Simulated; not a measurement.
# One crystal, many levels of theory: Selenium (P3_121, 3 atoms a cell), part 2 of 3

Aim: the gap of Selenium (P3_121, 3 atoms a cell) at several levels of theory on one structure, with the time that each takes.

Density functionals, hybrids and G0W0, plane waves, PAW. Known limits of the many-body steps: finite bands, screening cutoff and k mesh; no spin-orbit coupling in G0W0.

So far. Step 5 (PBE+SOC on the 6×6×6 mesh): Over mesh and listed points the gap is 1.007 eV, from k = (0.500, 0.000, 0.500) to k = (0.333, 0.333, 0.500). The least direct gap found is 1.127 eV, at k = (0.333, 0.333, 0.500). PBE+SOC against PBE: 1.007 − 1.022 = −0.015 eV, with the same mesh, set of files (read in its fully relativistic form for the spin-orbit run) and cutoff, and both edges at the same k points.

In doubt: masses and optical values from hybrid runs of this build are listed as unsure (steps 11, 12), which bears on the screening that GW takes from such a start.

## Step 7: HSE06 on the 6×6×4 mesh

HSE06 mixes in a quarter of exact exchange at short range.

This step: DFT, HSE06, plane waves, PAW; PAW set soft_1.

Input file input.yaml:

```yaml
crystal:
  lattice:
    - [4.3662, 0.0, 0.0]
    - [-2.1831, 3.781240118, 0.0]
    - [0.0, 0.0, 4.9536]
  atoms:
    - { symbol: Se, position: [0.2254, 0.0, 0.3333333333] }
    - { symbol: Se, position: [0.0, 0.2254, 0.6666666667] }
    - { symbol: Se, position: [0.7746, 0.7746, 0.0] }
kpoints:
  mp_grid: { grid: [6, 6, 4] }
  band_path:
    path:
      - [0.0, 0.0, 0.0]
      - [0.5, 0.0, 0.0]
      - [0.33333333, 0.33333333, 0.0]
      - [0.0, 0.0, 0.5]
      - [0.5, 0.0, 0.5]
      - [0.33333333, 0.33333333, 0.5]
      - [0.349999997, 0.299999997, 0.5]
    npoints: 1
hamiltonian:
  xc: hse06
  pseudopotentials: { kind: paw, paw: { folder: soft_1 } }
scf:
  occupations: { method: fixed }
  n_extra_bands: 5
output:
  eigenvalues: true
```

The run is started by

```bash
> dft run input.yaml --threads 3 --pin off --max-ram 92160MiB --backend cuda --events-out ev --progress --plain --runs-dir out --devices 1 --max-vram 13GiB
```

Numbers of over 12 decimals in the logs are rounded to 6 here.

The log of the run:

```text
[...]
GPUs: using 1 of 1 available (devices: 1).
[...]
davidson cushion auto → on  (no smearing: the cushion is to keep the highest requested band from converging to the state above it; pin scf.eigensolver.cushion to override)
[...]
GPU FFT provider: cuFFT
GPU libraries: cuBLAS 13.8.2, cuFFT 12.4.0, cuSOLVER 12.3.4
Crystal: 3 atoms, lattice volume = 81.782 Å³
Basis set: ecut = 420 eV, 1583 PW (Γ)
[...]
Fermi energy:    6.067151 eV
[...]
--- Band table (eV; the first three rows and the last of 24) ---
  k-point 0: bands = [... 20 lower, 1.9903, 3.6718, 3.6718, 5.4464, 8.7805, 8.7805, 9.0530, 13.0907, ... 1 higher]
  k-point 1: bands = [... 20 lower, 2.3012, 3.8033, 4.1929, 5.0007, 8.2823, 8.3522, 8.5331, 13.6592, ... 1 higher]
  k-point 2: bands = [... 20 lower, 2.3981, 4.2482, 4.2482, 4.6791, 7.9982, 7.9982, 8.0675, 13.1796, ... 1 higher]
  k-point 23: bands = [... 20 lower, 0.6050, 4.8827, 5.7812, 5.7812, 7.8463, 9.6425, 9.6425, 13.5580, ... 1 higher]
[key lines of the parts left out:]
Free energy (F): -16411.439940 eV
```

It took 19 s on 1 × NVIDIA H100 80GB HBM3 (shared by 6 runs) with 3 threads of AMD EPYC 7R13 (Zen 3), shared host; peak memory 1.3 GiB.

This step gave:

* gap: 1.779 eV
* valence top at: L
* conduction bottom at: H
* least direct gap: 2.011 eV
* exact-exchange fraction: 0.25

Over mesh and listed points the gap is 1.779 eV, from k = (0.500, 0.000, 0.500) to k = (0.333, 0.333, 0.500). The least direct gap found is 2.011 eV, at k = (0.350, 0.300, 0.500). HSE06 against PBE: 1.779 − 1.022 = +0.757 eV. The runs also differ in mesh (6×6×6 and 6×6×4), so how much of this comes from the functional alone is not known.

## Step 8: PBE0 on the 6×6×4 mesh

PBE0 mixes in a quarter of exact exchange at all distances.

This step: DFT, PBE0, plane waves, PAW; PAW set soft_1.

input.yaml, as its differences from that of step 7:

```diff
@@ -22,3 +22,3 @@
 hamiltonian:
-  xc: hse06
+  xc: pbe0
   pseudopotentials: { kind: paw, paw: { folder: soft_1 } }
@@ -29 +29,5 @@
   eigenvalues: true
+  write_density: true
+  write_potential: true
+  elf: true
+  volumetric_format: npy
```

The log of the run:

```text
[...]
GPUs: using 1 of 1 available (devices: 1).
[...]
GPU FFT provider: cuFFT
GPU libraries: cuBLAS 13.8.2, cuFFT 12.4.0, cuSOLVER 12.3.4
Crystal: 3 atoms, lattice volume = 81.782 Å³
Basis set: ecut = 420 eV, 1583 PW (Γ)
Bands: 29, of which v1, the nominal top of the filled ones, is band 24 counted from 1 (23 counted from 0)
Symmetry: 6 space group operations
[...]
k-points: 24 of 144 (time reversal used)
[...]
Fermi energy:    5.735721 eV
[...]
--- Band table (eV; the first three rows and the last of 24) ---
  k-point 0: bands = [... 20 lower, 1.5946, 3.2821, 3.2821, 5.0803, 9.1462, 9.1462, 9.4213, 13.4171, ... 1 higher]
  k-point 1: bands = [... 20 lower, 1.9279, 3.4155, 3.8124, 4.6283, 8.6244, 8.7124, 8.8868, 14.0161, ... 1 higher]
  k-point 2: bands = [... 20 lower, 2.0213, 3.8642, 3.8642, 4.3101, 8.3356, 8.3356, 8.4202, 13.5399, ... 1 higher]
  k-point 23: bands = [... 20 lower, 0.1834, 4.5313, 5.4439, 5.4439, 8.1628, 10.0007, 10.0007, 13.9092, ... 1 higher]
[key lines of the parts left out:]
Free energy (F): -16411.238771 eV
```

It took 26 s on 1 × NVIDIA H100 80GB HBM3 (shared by 6 runs) with 3 threads; peak memory 1.3 GiB.

This step gave:

* gap: 2.427 eV
* valence top at: L
* conduction bottom at: H
* least direct gap: 2.662 eV
* exact-exchange fraction: 0.25

Over mesh and listed points the gap is 2.427 eV, from k = (0.500, 0.000, 0.500) to k = (0.333, 0.333, 0.500). The least direct gap found is 2.662 eV, at k = (0.350, 0.300, 0.500). PBE0 against HSE06: 2.427 − 1.779 = +0.648 eV, with the same mesh, files and cutoff, and both edges at the same k points.

## Step 9: DDH-PBE0 on the 6×6×4 mesh

The input asks for a share of exact exchange of one over the crystal's ε∞, which the program works out first.

This step: DFT, dielectric-dependent PBE0 (fraction 1/eps_inf of PBE), plane waves, PAW; PAW set soft_1.

input.yaml, as its differences from that of step 8:

```diff
@@ -9,2 +9,3 @@
     - { symbol: Se, position: [0.7746, 0.7746, 0.0] }
+  host: atoms
 kpoints:
@@ -22,3 +23,6 @@
 hamiltonian:
-  xc: pbe0
+  xc:
+    exchange: pbe
+    correlation: pbe
+    exx: { coeff: inverse_dielectric }
   pseudopotentials: { kind: paw, paw: { folder: soft_1 } }
@@ -29,5 +33 @@
   eigenvalues: true
-  write_density: true
-  write_potential: true
-  elf: true
-  volumetric_format: npy
```

The log of the run:

```text
[...]
the fraction of exact exchange is that of a crystal of Se3
GPUs: using 1 of 1 available (devices: 1).
[...]
a weight of exact exchange comes from the crystal, and the text's number only plans the run
Solving k-mesh 6×6×4 for the fraction of exact exchange
[...]
Fermi energy:    6.249563 eV
[...]
--- Band table (eV; the first three rows and the last of 24) ---
  k-point 0: bands = [... 20 lower, 2.3309, 4.0437, 4.0437, 5.7406, 8.6656, 8.6656, 8.9437, 12.9527, ... 1 higher]
  k-point 1: bands = [... 20 lower, 2.6209, 4.1540, 4.5387, 5.3052, 8.2015, 8.2791, 8.4530, 13.5398, ... 1 higher]
  k-point 2: bands = [... 20 lower, 2.7256, 4.5735, 4.5735, 5.0044, 7.9418, 7.9418, 8.0148, 13.0700, ... 1 higher]
  k-point 23: bands = [... 20 lower, 1.0589, 5.1740, 5.9975, 5.9975, 7.7573, 9.5030, 9.5030, 13.4487, ... 1 higher]
[key lines of the parts left out:]
Free energy (F): -16408.663801 eV
```

Run time: 95 s. Hardware: 1 × NVIDIA H100 80GB HBM3 (shared by 6 runs) with 3 threads; peak memory 2.1 GiB.

Numbers from this step:

| Property | Result |
| --- | --- |
| gap | 1.508 eV |
| valence top at | L |
| conduction bottom at | H |
| least direct gap | 1.713 eV |
| exact-exchange fraction | 0.09151 |

Over mesh and listed points the gap is 1.508 eV, from k = (0.500, 0.000, 0.500) to k = (0.333, 0.333, 0.500). The least direct gap found is 1.713 eV, at k = (0.350, 0.300, 0.500). DDH-PBE0 against PBE0: 1.508 − 2.427 = −0.919 eV, with the same mesh, files and cutoff, and both edges at the same k points.

## Step 10: G0W0@PBE, 6×6×4 mesh, 525 empty bands, screening to 200 eV, PAW set soft_1 files

G0W0 replaces the xc potential by a self-energy built once from the orbitals of the start. Levels are corrected in the window of bands that the input names, at points of the mesh.

This step: G0W0 on PBE, plane waves, PAW; PAW set soft_1.

Input file input.yaml:

```yaml
crystal:
  lattice:
    - [4.3662, 0.0, 0.0]
    - [-2.1831, 3.781240118, 0.0]
    - [0.0, 0.0, 4.9536]
  atoms:
    - { symbol: Se, position: [0.2254, 0.0, 0.3333333333] }
    - { symbol: Se, position: [0.0, 0.2254, 0.6666666667] }
    - { symbol: Se, position: [0.7746, 0.7746, 0.0] }
kpoints:
  mp_grid: { grid: [6, 6, 4] }
hamiltonian:
  xc: pbe
  pseudopotentials: { kind: paw, paw: { folder: soft_1 } }
scf:
  occupations: { method: fixed }
gw:
  n_empty_bands: 525
  ecut_chi: 200.0
  qp_bands: [v2, c2]
  qp_kpoints: band_edges
  screening: { model: contour_deformation }
```

The log of the run:

```text
GPUs: using 1 of 1 available (devices: 1).
[...]
GPU FFT provider: cuFFT
GPU libraries: cuBLAS 13.8.2, cuFFT 12.4.0, cuSOLVER 12.3.4
Crystal: 3 atoms, lattice volume = 81.782 Å³
Basis set: ecut = 420 eV, 1583 PW (Γ)
Bands: 29, of which v1, the nominal top of the filled ones, is band 24 counted from 1 (23 counted from 0)
Symmetry: 6 space group operations
[...]
k-points: 24 of 144 (time reversal used)
[...]
1    26      8.0427   -10.6982    -3.9357   -14.6945  0.7315     8.1034     8.1032  root
[...]
23    23      6.2984   -17.4559     1.2317   -15.5637  0.7327     5.6267     5.6379  root
    23    24      6.2984   -17.4559     1.2317   -15.5637  0.7327     5.6267     5.6379  root
    23    25      7.5497   -11.3279    -3.6751   -15.0623  0.7429     7.6090     7.6089  root
    23    26      9.2295   -10.7515    -4.3052   -15.1531  0.7112     9.3261     9.3258  root
[key lines of the parts left out:]
SCF converged after 7 iterations
Free energy (F): -16407.227624 eV
Fermi energy:    6.527454 eV
```

Elapsed: 64 s, on 1 × NVIDIA H100 80GB HBM3 (shared by 6 runs) with 3 threads; peak memory 2.5 GiB.

Numbers from this step:

```yaml
bands_summed: 549
rpa_eps_infinity_on_this_mesh_eigenvalues: 9.138, 9.138, 13.71
plane_waves_in_the_screening_matrix: 539
g0w0_gap_over_the_corrected_points: 1.717 eV
k_of_the_valence_top: 0, -0.5, -0.5
k_of_the_conduction_bottom: 0.3333, 0.3333, -0.5
starting_gap_on_the_mesh: 1.022 eV
z_at_the_valence_top: 0.7378
z_at_the_conduction_bottom: 0.7429
least_direct_g0w0_gap_over_the_corrected_points: 1.971 eV
```

Over 12 of 24 irreducible mesh points the G0W0 gap is 1.717 eV, from k = (0.000, -0.500, -0.500) to k = (0.333, 0.333, -0.500). The PBE gap of this run on the mesh is 1.022 eV. The two states that bound the G0W0 gap lie that far apart at the start, so the correction of the gap is 1.717 − 1.022 = +0.695 eV.

## Step 11: G0W0@HSE06, 6×6×4 mesh, 244 empty bands, screening to 120 eV, PAW set soft_1 files

This step: G0W0 on HSE06, plane waves, PAW; PAW set soft_1.

input.yaml, as its differences from that of step 10:

```diff
@@ -12,3 +12,3 @@
 hamiltonian:
-  xc: pbe
+  xc: hse06
   pseudopotentials: { kind: paw, paw: { folder: soft_1 } }
@@ -17,4 +17,4 @@
 gw:
-  n_empty_bands: 525
-  ecut_chi: 200.0
+  n_empty_bands: 244
+  ecut_chi: 120
   qp_bands: [v2, c2]
```

The log of the run:

```text
GPUs: using 1 of 1 available (devices: 1).
[...]
GPU FFT provider: cuFFT
GPU libraries: cuBLAS 13.8.2, cuFFT 12.4.0, cuSOLVER 12.3.4
Crystal: 3 atoms, lattice volume = 81.782 Å³
Basis set: ecut = 420 eV, 1583 PW (Γ)
Bands: 29, of which v1, the nominal top of the filled ones, is band 24 counted from 1 (23 counted from 0)
Symmetry: 6 space group operations
[...]
k-points: 24 of 144 (time reversal used)
[...]
1    25      8.2823    -9.4829    -3.6713   -13.2382  0.7806     8.3665     8.3663  root
     1    26      8.3522   -10.3366    -3.6840   -14.1456  0.7697     8.4774     8.4772  root
[...]
23    23      5.7812   -17.6049     1.3265   -16.0541  0.7698     5.5562     5.5569  root
    23    24      5.7812   -17.6049     1.3265   -16.0541  0.7698     5.5562     5.5569  root
    23    25      7.8463   -10.9215    -3.5278   -14.5981  0.7782     7.9954     7.9951  root
    23    26      9.6425   -10.3635    -3.9839   -14.4688  0.7552     9.7642     9.7639  root
[key lines of the parts left out:]
Free energy (F): -16411.439940 eV
Fermi energy:    6.067151 eV
```

Wall time 75 s (1 × NVIDIA H100 80GB HBM3 (shared by 6 runs) with 3 threads); peak memory 1.8 GiB; 1.8 min of CPU time.

Numbers from this step:

```yaml
bands_summed: 268
rpa_eps_infinity_on_this_mesh_eigenvalues: 6.141, 6.141, 9.307
plane_waves_in_the_screening_matrix: 237
g0w0_gap_over_the_corrected_points: 2.152 eV
k_of_the_valence_top: 0, -0.5, -0.5
k_of_the_conduction_bottom: 0.3333, 0.3333, -0.5
starting_gap_on_the_mesh: 1.779 eV
z_at_the_valence_top: 0.7741
z_at_the_conduction_bottom: 0.7782
least_direct_g0w0_gap_over_the_corrected_points: 2.438 eV
```

Over 12 of 24 irreducible mesh points the G0W0 gap is 2.152 eV, from k = (0.000, -0.500, -0.500) to k = (0.333, 0.333, -0.500). The HSE06 gap of this run on the mesh is 1.779 eV. The two states that bound the G0W0 gap lie that far apart at the start, so the correction of the gap is 2.152 − 1.779 = +0.373 eV. G0W0@HSE06 against G0W0@PBE with 268 bands (a further run, in the table below): 2.152 − 1.711 = +0.441 eV, with the same mesh, files and cutoffs, and both edges at the same k points.

## Step 12: G0W0@PBE0, 6×6×4 mesh, 244 empty bands, screening to 120 eV, PAW set soft_1 files

This step: G0W0 on PBE0, plane waves, PAW; PAW set soft_1.

input.yaml, as its differences from that of step 11:

```diff
@@ -12,3 +12,3 @@
 hamiltonian:
-  xc: hse06
+  xc: pbe0
   pseudopotentials: { kind: paw, paw: { folder: soft_1 } }
```

The log of the run:

```text
GPUs: using 1 of 1 available (devices: 1).
[...]
GPU FFT provider: cuFFT
GPU libraries: cuBLAS 13.8.2, cuFFT 12.4.0, cuSOLVER 12.3.4
Crystal: 3 atoms, lattice volume = 81.782 Å³
Basis set: ecut = 420 eV, 1583 PW (Γ)
Bands: 29, of which v1, the nominal top of the filled ones, is band 24 counted from 1 (23 counted from 0)
Symmetry: 6 space group operations
[...]
k-points: 24 of 144 (time reversal used)
[...]
1    25      8.6244    -9.4349    -3.5732   -12.8569  0.7982     8.4735     8.4731  root
     1    26      8.7124   -10.3056    -3.5813   -13.7663  0.7887     8.5920     8.5918  root
[...]
23    23      5.4439   -17.6350     1.2461   -16.3967  0.7883     5.4517     5.4517  root
    23    24      5.4439   -17.6350     1.2461   -16.3967  0.7883     5.4517     5.4517  root
    23    25      8.1628   -10.8810    -3.4516   -14.2678  0.7963     8.0980     8.0980  root
    23    26     10.0007   -10.3355    -3.8563   -14.0934  0.7778     9.9025     9.9023  root
[key lines of the parts left out:]
Free energy (F): -16411.238771 eV
Fermi energy:    5.735721 eV
```

It took 74 s on 1 × NVIDIA H100 80GB HBM3 (shared by 6 runs) with 3 threads; peak memory 1.8 GiB; 95 s of CPU time.

This step gave:

| Quantity | Value |
| --- | --- |
| bands summed | 268 |
| RPA ε∞ on this mesh (eigenvalues) | 5.364, 5.364, 8.013 |
| plane waves in the screening matrix | 237 |
| G0W0 gap over the corrected points | 2.351 eV |
| k of the valence top | 0, -0.5, -0.5 |
| k of the conduction bottom | 0.3333, 0.3333, -0.5 |
| starting gap on the mesh | 2.427 eV |
| Z at the valence top | 0.7920 |
| Z at the conduction bottom | 0.7963 |
| least direct G0W0 gap over the corrected points | 2.646 eV |

Over 12 of 24 irreducible mesh points the G0W0 gap is 2.351 eV, from k = (0.000, -0.500, -0.500) to k = (0.333, 0.333, -0.500). The PBE0 gap of this run on the mesh is 2.427 eV. The two states that bound the G0W0 gap lie that far apart at the start, so the correction of the gap is 2.351 − 2.427 = −0.076 eV. G0W0@PBE0 against G0W0@HSE06 with 268 bands: 2.351 − 2.152 = +0.199 eV, with the same mesh, files and cutoffs, and both edges at the same k points. The program's warnings for this run: coarse exchange mesh.

[end of part 2 of 3]

[Paths, hosts, dates, memory and timing lines, banners, echoed tables and standing remarks are left out of the program output.]

[Logs are printed without paths, hosts, clocks, repeated set-up lines and the standing remarks that a program may print on its own settings, such as how far it seeks lower states.]

[Runs of the session that timed out or met a known fault of the program may be left out.]

[Cells called generated may have been cut or substituted from an entry of the Crystallography Open Database or the Materials Project.]

[Hosts, paths, dates, database ids (printed as entryN), source tags and the programs' standing remarks are cut or masked in the printed files.]

[Where an RPA ε∞ is given, it is that of the G0W0 mesh and is not shown converged in it. Names of k-points follow the symmetry that the program found, which can be lower than the space group named. Band edges on a path are those of the sampled points; other points can move an edge, and change direct to indirect where valleys lie close.]

[Hybrid gaps are those of their k-mesh and are not shown converged in it.]
